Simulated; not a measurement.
# IrO2 (P4_2/mnm): optical mode 4 A2g against strain, fitted and tested on a withheld row

System: IrO2 (P4_2/mnm), 4 O and 2 Ir in the cell. From the study “IrO2 (P4_2/mnm): modes against biaxial strain in the (001) plane, that of a and b”.

Method: DFT PBEsol, scalar-relativistic, plane waves, PAW; PAW set soft_1. Settings shared by all rows: cutoff 420 eV, 8×8×12 k-mesh. These are harmonic frequencies at zero temperature: anharmonic shifts, linewidths and thermal expansion are left out. Spin-orbit coupling is left out, which can matter for the heavy elements here. The PAW files were made for PBE; the program adapts parts of them to the functional of the run, but their partial waves stay those of PBE, an approximation that was not tested in this session. Only the zone centre was solved, so an instability at another wavevector cannot show here.

Optical modes are counted from below at rest and tracked from member to member by their patterns, and modes that stay within 0.3 cm⁻¹ of each other stand once; labels, where given, are those at rest; the 10 lowest of 11 levels; the edges not held and the atoms are relaxed in each cell; all runs use 8×8×12 k points and Methfessel-Paxton smearing of 0.2 eV.

Computed values, one withheld:

| strain (%) | optical mode 4 A2g (cm⁻¹) |
| --- | --- |
| -4 | 359.75 |
| -3 | ? |
| -2 | 367.25 |
| -1 | 369.88 |
| 0 | 371.87 |
| 1 | 373.23 |
| 2 | 374.03 |
| 3 | 374.26 |
| 4 | 373.93 |

Fit the rows given and predict the optical mode 4 A2g at strain = -3 %.

**Law.** A mode that keeps its pattern shifts smoothly with strain, linearly at first; a cubic holds the slope and its change. In symbols, ω = c0 + c1 x + c2 x² + c3 x³, x in %, with optical mode 4 A2g in cm⁻¹.

**Fit.** Least squares on 8 rows gives c0 = 371.881, c1 = 1.6731, c2 = -0.31452 and c3 = 0.0062679.

| strain (%) | computed | fit | computed − fit |
| --- | --- | --- | --- |
| -4 | 359.75 | 359.755 | -0.005 |
| -2 | 367.25 | 367.227 | 0.023 |
| -1 | 369.88 | 369.887 | -0.007 |
| 0 | 371.87 | 371.881 | -0.011 |
| 1 | 373.23 | 373.246 | -0.016 |
| 2 | 374.03 | 374.019 | 0.011 |
| 3 | 374.26 | 374.239 | 0.021 |
| 4 | 373.93 | 373.942 | -0.012 |

At zero strain the mode shifts by 1.67 cm⁻¹, or 0.45 %, for each percent of strain.

**Prediction.** At strain = -3 % the law predicts 363.862 cm⁻¹. The computed value is 363.91 cm⁻¹, 0.048 above the prediction (under 0.1 % of it). The row lies between fitted rows, so this is an interpolation. The miss is 3.3 times the rms residual of the fit, 0.015.

Wall times in the study that this comes from, which may hold more runs than are used here (PBEsol, IrO2, 6 atoms, k-mesh 8×8×12, cutoff 420 eV), all on 4 threads of Arm Neoverse N1, shared host:

| run | runs | wall time |
| --- | --- | --- |
| cell relaxation | 10 | 18 to 48 s each |
| DFPT phonons | 9 | 2 to 2.2 min each |

[Hosts, paths, dates, database ids (printed as entryN), source tags and the programs' standing remarks are cut or masked in the printed files.]
